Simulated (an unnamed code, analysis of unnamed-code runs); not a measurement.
# SiO2 (P3_121): V_O (F centre), q = 0

How does the lattice of SiO2 (P3_121) respond to V_O (F centre) at charge 0, and which states lie at the filling edge? The model is a cell of 54 host atoms with 1 O taken out.

Calculated with the unnamed code; plane-wave PAW DFT, PBE; relaxation and single points of a defect supercell.

## (1) Starting point

The cell holds 53 atoms: 18 Si and 35 O. Its edges and angles: a = 8.697 Å, b = 8.697 Å, c = 11.019 Å, α = 90.0°, β = 90.0°, γ = 120.0°. It derives from SiO2 (space group P3_121). Nearest the centre at fractional (0.476, 0.366, 0.564): Si35 at 1.63 Å, Si29 at 1.63 Å, O17 at 2.63 Å, O41 at 2.65 Å, O37 at 2.65 Å, O38 at 2.65 Å, O19 at 2.68 Å, O49 at 2.68 Å.

Coordinates:

```xyz
53
Lattice="7.5315 4.3483 0.0000 -7.5315 4.3483 0.0000 0.0000 0.0000 11.0190" Properties=species:S:1:pos:R:3 pbc="T T T"
Si   -5.1386    4.3483    1.8365
Si   -0.1176    4.3483    1.8365
Si    4.9035    4.3483    1.8365
Si   -1.1965    2.0724    3.6730
Si   -3.7070    6.4207    3.6730
Si    1.3140    6.4207    3.6730
Si   -3.7070    2.2760    0.0000
Si    1.3140    2.2760    0.0000
Si   -1.1965    6.6243    0.0000
O     1.4394    1.1116    1.1312
O    -1.0711    5.4599    1.1312
O     3.9499    5.4599    1.1312
O    -4.1929    5.0391    2.9677
O     0.8281    5.0391    2.9677
O     5.8492    5.0391    2.9677
O    -2.2676    2.5460    4.8042
O     2.7535    2.5460    4.8042
O     0.2430    6.8943    4.8042
O     0.2430    1.8024    4.3783
O    -2.2676    6.1507    4.3783
O     2.7535    6.1507    4.3783
O    -1.0711    3.2367    2.5418
O     3.9499    3.2367    2.5418
O     1.4394    7.5851    2.5418
O    -4.1929    3.6576    0.7053
O     0.8281    3.6576    0.7053
O     5.8492    3.6576    0.7053
Si   -5.1386    4.3483    7.3460
Si   -0.1176    4.3483    7.3460
Si    4.9035    4.3483    7.3460
Si   -1.1965    2.0724    9.1825
Si   -3.7070    6.4207    9.1825
Si    1.3140    6.4207    9.1825
Si   -3.7070    2.2760    5.5095
Si    1.3140    2.2760    5.5095
Si   -1.1965    6.6243    5.5095
O     1.4394    1.1116    6.6407
O    -1.0711    5.4599    6.6407
O     3.9499    5.4599    6.6407
O    -4.1929    5.0391    8.4772
O     0.8281    5.0391    8.4772
O     5.8492    5.0391    8.4772
O    -2.2676    2.5460   10.3136
O     2.7535    2.5460   10.3136
O     0.2430    6.8943   10.3136
O     0.2430    1.8024    9.8878
O    -2.2676    6.1507    9.8878
O     2.7535    6.1507    9.8878
O    -1.0711    3.2367    8.0513
O     3.9499    3.2367    8.0513
O     1.4394    7.5851    8.0513
O    -4.1929    3.6576    6.2148
O     5.8492    3.6576    6.2148
```

The host's dielectric constants go in as inputs: (2.43, 2.43, 2.45) for the electrons alone, (4.56, 4.56, 4.79) with the ions, from a response run on this crystal (DFPT, PBE) at that run's own cell.

The cell's shortest repeat is 8.7 Å.

## (2) Relaxation, PBE

Each atom starts 0.05 Å or so off its site in a random direction. Forces are taken at the zone centre alone.

q0.relax_smeared/input.yaml reads:

```yaml
crystal:
  lattice:
    - [7.53154114, 4.3483373, 0.0]
    - [-7.53154114, 4.3483373, 0.0]
    - [0.0, 0.0, 5.50947604]
  atoms:
    - { symbol: Si, position: [0.15886244, 0.84113756, 0.33333333] }
    - { symbol: Si, position: [0.49219578, 0.50780422, 0.33333333] }
    - { symbol: Si, position: [0.82552911, 0.17447089, 0.33333333] }
    - { symbol: Si, position: [0.15886244, 0.31772489, 0.66666667] }
    - { symbol: Si, position: [0.49219578, 0.98439156, 0.66666667] }
    - { symbol: Si, position: [0.82552911, 0.65105822, 0.66666667] }
    - { symbol: Si, position: [0.01560844, 0.50780422, 0.0] }
    - { symbol: Si, position: [0.34894178, 0.17447089, 0.0] }
    - { symbol: Si, position: [0.68227511, 0.84113756, 0.0] }
    - { symbol: O, position: [0.22337771, 0.0322577, 0.20531606] }
    - { symbol: O, position: [0.55671104, 0.69892437, 0.20531606] }
    - { symbol: O, position: [0.89004437, 0.36559103, 0.20531606] }
    - { symbol: O, position: [0.30107563, 0.85778667, 0.53864939] }
    - { symbol: O, position: [0.63440897, 0.52445334, 0.53864939] }
    - { symbol: O, position: [0.9677423, 0.19112001, 0.53864939] }
    - { symbol: O, position: [0.14221333, 0.44328896, 0.87198273] }
    - { symbol: O, position: [0.47554666, 0.10995563, 0.87198273] }
    - { symbol: O, position: [0.80887999, 0.77662229, 0.87198273] }
    - { symbol: O, position: [0.22337771, 0.19112001, 0.79468394] }
    - { symbol: O, position: [0.55671104, 0.85778667, 0.79468394] }
    - { symbol: O, position: [0.89004437, 0.52445334, 0.79468394] }
    - { symbol: O, position: [0.30107563, 0.44328896, 0.46135061] }
    - { symbol: O, position: [0.63440897, 0.10995563, 0.46135061] }
    - { symbol: O, position: [0.9677423, 0.77662229, 0.46135061] }
    - { symbol: O, position: [0.14221333, 0.69892437, 0.12801727] }
    - { symbol: O, position: [0.47554666, 0.36559103, 0.12801727] }
    - { symbol: O, position: [0.80887999, 0.0322577, 0.12801727] }
  supercell: [1, 1, 2]
  defects: [{ vacancy: 52 }]
basis:
  ecutwfc: 420
  xc_grid: 2
hamiltonian:
  xc: pbe
kpoints:
  mp_grid: { grid: [1, 1, 1] }
scf:
  occupations: { method: fermi_dirac, width: 0.01 }
  max_iter: 100
output:
  forces: true
  charged_corrections: { epsilon: [2.43, 2.43, 2.45], static_epsilon: [4.56, 4.56, 4.79] }
relax:
  f_tol: 0.01
  max_steps: 80
  random_displacement: { amplitude: 0.05, seed: 7 }
checkpoint:
  write: "../q0.relax_smeared.run"
  compress: false
  write_wavefunctions: true
  write_every: 100000
```

Command:

```sh
$ dft run input.yaml --threads 4 --pin off --max-ram 7536MiB --backend cpu --events-out ev --progress --plain --runs-dir out
```

Numbers of over 12 decimals in the logs are rounded to 6 here.

Output:

```text
[... repeated set-up lines and file paths are left out, and long positions are rounded to six places ...]
Engine: dft, x86_64-unknown-linux-gnu
Pseudopotentials: kind: paw
Pseudopotential: Si, paw, valence charge 4, recommended cutoff 420 eV (normal), Si.paw
Pseudopotential: O, paw, valence charge 6, recommended cutoff 420 eV (normal), O.paw
Functional definition: PBE
  parameter kappa = 0.804
  parameter beta = 0.066725
  exchange = pbe_x(kappa = kappa, mu = beta*pi^2/3)
  correlation = pbe_c(beta = beta)
Crystal: 53 atoms, lattice volume = 721.734 Å³
Basis set: ecut = 420 eV, 14155 PW (Γ), exchange–correlation on 120×120×150 points (8 copies of the dense FFT grid, shifted against one another)
Bands: 194, of which v1, the nominal top of the filled ones, is band 141 counted from 1 (140 counted from 0)
Symmetry: 1 space group operations
k-points: 1
Non-local potential: Si, projectors of the file, l = 0: 2, l = 1: 2, l = 2: 2
Non-local potential: O, projectors of the file, l = 0: 2, l = 1: 2, l = 2: 1
PAW form: soft (Blöchl's): semilocal exchange-correlation on the pseudo side does not see the compensation charge
PAW one-centre angular grid: Si, 110 points (default); XC on 64 Gauss nodes
PAW one-centre angular grid: O, 110 points (default); XC on 64 Gauss nodes
Initial density: superposition of atomic densities (neutral atoms: chi_scale 0, normalization atom), corrected by the library's trained network
Initial wavefunctions: pseudopotential atomic-orbital guess
Functional: x = pbe(κ = 0.804, μ = 0.219515), c = pbe(β = 0.066725)
SCF iter   1: F=—  HF=-31360.682193 eV  |F-HF|=—  |Δ(HF+E_count)|=         —  Δρ=2.08e-3  dr2=3.93e-2  ethr=1.77e-3  ⟨swp⟩=6.0  Hψ=945  notcnv=0  defer=23
preconditioner: auto → Resta (q_TF=auto, 2.333 Å⁻¹)  ε∞=3.0  [insulator: Δε(μ)=3.869 eV  Ē_g=16.375 eV  σ=0.010 eV  W_gap=1.00  n_scr=158 (ndim 8)  ℏωp=23.2 eV  f_vac=0.144  D(μ)=0.00/eV (n_scr^D=0)  ε∞_Penn≈3.0]
SCF iter   2: F=—  HF=-31360.685022 eV  |F-HF|=—  |Δ(HF+E_count)|=   2.83e-3  Δρ=9.42e-4  dr2=7.70e-3  ethr=1.39e-5  ⟨swp⟩=3.0  Hψ=337  notcnv=0  defer=48
SCF iter   3: F=—  HF=-31360.687246 eV  |F-HF|=—  |Δ(HF+E_count)|=   2.22e-3  Δρ=3.81e-4  dr2=1.78e-3  ethr=2.73e-6  ⟨swp⟩=2.0  Hψ=248  notcnv=0  defer=48
SCF iter   4: F=—  HF=-31360.688082 eV  |F-HF|=—  |Δ(HF+E_count)|=   8.37e-4  Δρ=1.28e-4  dr2=1.26e-4  ethr=6.30e-7  ⟨swp⟩=2.0  Hψ=257  notcnv=0  defer=48
SCF iter   5: F=—  HF=-31360.688150 eV  |F-HF|=—  |Δ(HF+E_count)|=   6.71e-5  Δρ=6.92e-5  dr2=2.60e-5  ethr=4.45e-8  ⟨swp⟩=2.0  Hψ=278  notcnv=0  defer=48
SCF iter   6: F=—  HF=-31360.688150 eV  |F-HF|=—  |Δ(HF+E_count)|=   5.94e-7  Δρ=1.98e-5  dr2=2.51e-6  ethr=9.20e-9  ⟨swp⟩=2.0  Hψ=286  notcnv=0  defer=48
SCF iter   7: F=-31360.688152 eV  HF=-31360.688152 eV  |F-HF|=1.94e-7  |Δ(HF+E_count)|=   1.53e-6  Δρ=5.21e-6  dr2=2.54e-7  ethr=8.87e-10  ⟨swp⟩=4.0  Hψ=577  notcnv=0
SCF 1 converged in 7 iterations: F = -31360.688152 eV  dr2 = 2.54e-7
  greatest PAW one-centre occupation: 0.866 electrons in one spin orbital (limit 2), on the O atom at site 24 (counted from 0), in its partial waves of l = 0
relax step   1: F+E_penalty+E_count = -31360.68815193 eV  Δ(F+E_penalty+E_count) = +0.000e0 eV  max|allowed force component| = 3.967e0 eV/Å  Δτ_max = 0.0000 Å  (7 SCF iters, dr2 threshold 2.50e-6 eV, accepted)
[... the SCF cycles and remarks between the steps are left out from here to the last step ...]
relax step   2: F+E_penalty+E_count = -31362.09059953 eV  Δ(F+E_penalty+E_count) = -1.402e0 eV  max|allowed force component| = 2.444e0 eV/Å  Δτ_max = 0.1663 Å  (6 SCF iters, dr2 threshold 1.00e-4 eV, accepted)
relax step   3: F+E_penalty+E_count = -31363.00450987 eV  Δ(F+E_penalty+E_count) = -9.139e-1 eV  max|allowed force component| = 4.825e-1 eV/Å  Δτ_max = 0.2000 Å  (6 SCF iters, dr2 threshold 1.00e-4 eV, accepted)
relax step   4: F+E_penalty+E_count = -31363.10880412 eV  Δ(F+E_penalty+E_count) = -1.043e-1 eV  max|allowed force component| = 3.977e-1 eV/Å  Δτ_max = 0.2000 Å  (7 SCF iters, dr2 threshold 1.45e-5 eV, accepted)
relax step   5: F+E_penalty+E_count = -31363.14765534 eV  Δ(F+E_penalty+E_count) = -3.885e-2 eV  max|allowed force component| = 9.415e-2 eV/Å  Δτ_max = 0.1171 Å  (6 SCF iters, dr2 threshold 9.88e-6 eV, accepted)
relax step   6: F+E_penalty+E_count = -31363.15057815 eV  Δ(F+E_penalty+E_count) = -2.923e-3 eV  max|allowed force component| = 4.159e-2 eV/Å  Δτ_max = 0.0219 Å  (6 SCF iters, dr2 threshold 5.54e-7 eV, accepted)
relax step   7: F+E_penalty+E_count = -31363.15113612 eV  Δ(F+E_penalty+E_count) = -5.580e-4 eV  max|allowed force component| = 4.189e-3 eV/Å  Δτ_max = 0.0160 Å  (7 SCF iters, dr2 threshold 1.08e-7 eV, accepted)
iter 1 solved again at ethr=8.50e-12 eV; its pass at ethr=3.10e-3 eV (dr2=2.40e-8 eV) is discarded
SCF iter   1: F=—  HF=-31363.151183 eV  |F-HF|=—  |Δ(HF+E_count)|=         —  Δρ=2.54e-6  dr2=2.52e-8  ethr=8.50e-12  ⟨swp⟩=2.0  Hψ=648  notcnv=0  defer=49
SCF iter   2: F=-31363.151136 eV  HF=-31363.151136 eV  |F-HF|=1.18e-9  |Δ(HF+E_count)|=   4.66e-5  Δρ=1.03e-6  dr2=4.64e-9  ethr=8.50e-12  ⟨swp⟩=4.0  Hψ=621  notcnv=0
SCF 8 converged in 2 iterations: F = -31363.151136 eV  dr2 = 4.64e-9
relax step   8: F+E_penalty+E_count = -31363.15113613 eV  Δ(F+E_penalty+E_count) = -6.632e-9 eV  max|allowed force component| = 4.183e-3 eV/Å  Δτ_max = 0.0000 Å  (2 SCF iters, accepted)
NSCF: frozen V_eff on 1 k-points
the band table was solved once a step of the walk had ended and its energy, with any forces and stress, was formed, with the checks that follow a solve (995 applications of the Hamiltonian). They found nothing against the state; [...]
SCF converged after 2 iterations
Free energy (F): -31363.151136 eV
Harris-Foulkes:  -31363.151136 eV  (|F-HF|=1.18e-9)
Internal energy: -31363.151136 eV  (E = F + TS)
E sigma→0 (E₀):  -31363.151136 eV
Fermi energy:    5.023504 eV
--- Per-component energies (eV) ---
  E_band       = -1358.009480
  E_kinetic    = 7039.564299
  E_local      = -18099.621582  (includes V_loc(G=0)·N_el)
  E_nonlocal   = 2108.269454
  E_hartree    = 6546.909865
  E_xc         = -3594.009567
  E_vxc        = -4161.932996  (∫ρ·V_xc dr)
  E_paw        = -14799.939017  (= ΣΔE_a)
  E_vpaw       = -1338.199603  (= ΣTr[D̂ρ^β])
  E_aug_tail   = 0.090739  (compensation charges beyond the density's cutoff)
  E_ewald      = -10564.415328
  E_smearing   = -0.000000  (= −TS)
  E_closure    = 0.000000  (closes the sum)
  Σ components = -31363.151136   (vs F -31363.151136, Δ=0.00e0)
--- Forces (eV/Å), atoms counted from 1 ---
  atom   1  Si    -0.00044276     0.00148990    -0.00180230
  atom   2  Si     0.00227307    -0.00026705     0.00031299
  [... 11 atoms left out ...]
  atom  14  O     -0.00133313    -0.00156153    -0.00233044
  [... 2 atoms left out ...]
  atom  17  O      0.00321896    -0.00142995    -0.00313144
  atom  18  O      0.00030976     0.00213190    -0.00245251
  atom  19  O     -0.00350810    -0.00023433    -0.00205417
  [... 9 atoms left out ...]
  atom  29  Si     0.00339491    -0.00115545    -0.00145316
  [... 5 atoms left out ...]
  atom  35  Si    -0.00111283     0.00287546     0.00296507
  [... 1 atom left out ...]
  atom  37  O     -0.00093844     0.00041603    -0.00200609
  atom  38  O     -0.00290256     0.00157144     0.00187601
  [... 2 atoms left out ...]
  atom  41  O      0.00056572     0.00368244     0.00418306
  [... 7 atoms left out ...]
  atom  49  O     -0.00140939     0.00108994     0.00192246
  [... 4 atoms left out ...]
  max |Σ_I F_I| component: 1.32e-5 eV/Å
--- Band table (eV) ---
  k-point 0: bands = ["-17.2876", "-16.8784", "-16.8523", "-16.7911", [... 186 left out ...] "13.3487", "13.3889", "13.4420", "13.4660"]
--- Relaxed structure (8 steps of the walk, 8 accepted, 0 SCFs on fresh bases) ---
  F+E_penalty+E_count = -31363.15113613 eV   max|allowed force component| = 4.183e-3 eV/Å
  atoms:
    - { symbol: Si, position: [0.163363, 0.840914, 0.166627] }
    - { symbol: Si, position: [0.488374, 0.506137, 0.165373] }
    [... 11 atoms left out ...]
    - { symbol: O, position: [0.630077, 0.525283, 0.269002] }
    [... 2 atoms left out ...]
    - { symbol: O, position: [0.487436, 0.141987, 0.438177] }
    - { symbol: O, position: [0.813764, 0.804038, 0.415588] }
    - { symbol: O, position: [0.235003, 0.222450, 0.417455] }
    [... 9 atoms left out ...]
    - { symbol: Si, position: [0.486638, 0.465278, 0.649535] }
    [... 5 atoms left out ...]
    - { symbol: Si, position: [0.363873, 0.201013, 0.516934] }
    [... 1 atom left out ...]
    - { symbol: O, position: [0.231713, 0.035954, 0.606459] }
    - { symbol: O, position: [0.549802, 0.648231, 0.572129] }
    [... 2 atoms left out ...]
    - { symbol: O, position: [0.641471, 0.503466, 0.751402] }
    [... 7 atoms left out ...]
    - { symbol: O, position: [0.305915, 0.427793, 0.722819] }
    [... 4 atoms left out ...]
```

It took 7.6 s on 4 threads of AMD EPYC 9R45, shared host; peak memory 0.83 GiB.

Relaxation path:

```tsv
step	energy less that of the first step (eV)	largest force component (eV/Å)
1	0.0000	3.9666
2	-1.4024	2.4439
3	-2.3164	0.4825
4	-2.4207	0.3977
5	-2.4595	0.0941
6	-2.4624	0.0416
7	-2.4630	0.0042
8	-2.4630	0.0042
```

The atoms that moved most (Å, from the sites as typed, ahead of the random displacement, the mean shift of all atoms taken out):

```tsv
atom	dx	dy	dz	length
O38	0.325	-0.245	-0.334	0.527
Si29	0.274	-0.204	-0.186	0.389
O19	-0.153	0.192	0.224	0.332
O53	0.097	-0.207	0.225	0.321
O18	-0.174	0.146	-0.223	0.318
O41	0.207	-0.055	-0.195	0.290
Si35	-0.092	0.186	0.189	0.281
O16	-0.199	0.057	-0.153	0.258
```

The largest force component ends at 0.0042 eV/Å, within the tolerance of 0.01 eV/Å. The energy fell by 2.46 eV, counted from the randomly displaced start.

The atoms nearest to the centre after the run:

```tsv
atom	distance (Å)
Si29	1.251
Si35	1.368
O38	2.209
O17	2.432
O19	2.435
O41	2.460
O49	2.516
O37	2.618
```

Among the atoms that came to bonding distance: Si35–Si29 2.47 Å (from 3.12).

(Continued in part 2 of 2.)

[Logs are printed without paths, hosts, clocks, repeated set-up lines and the standing remarks that a program may print on its own settings, such as how far it seeks lower states.]

[Hosts, paths, dates, database ids (printed as entryN), source tags and the programs' standing remarks are cut or masked in the printed files.]

[A defect's name tells the site on which it was built; relaxed atoms can leave that site.]

[For some hosts the program warned that the k-mesh of the response run may be too coarse for force constants and the static dielectric constant; such warnings are not shown here.]
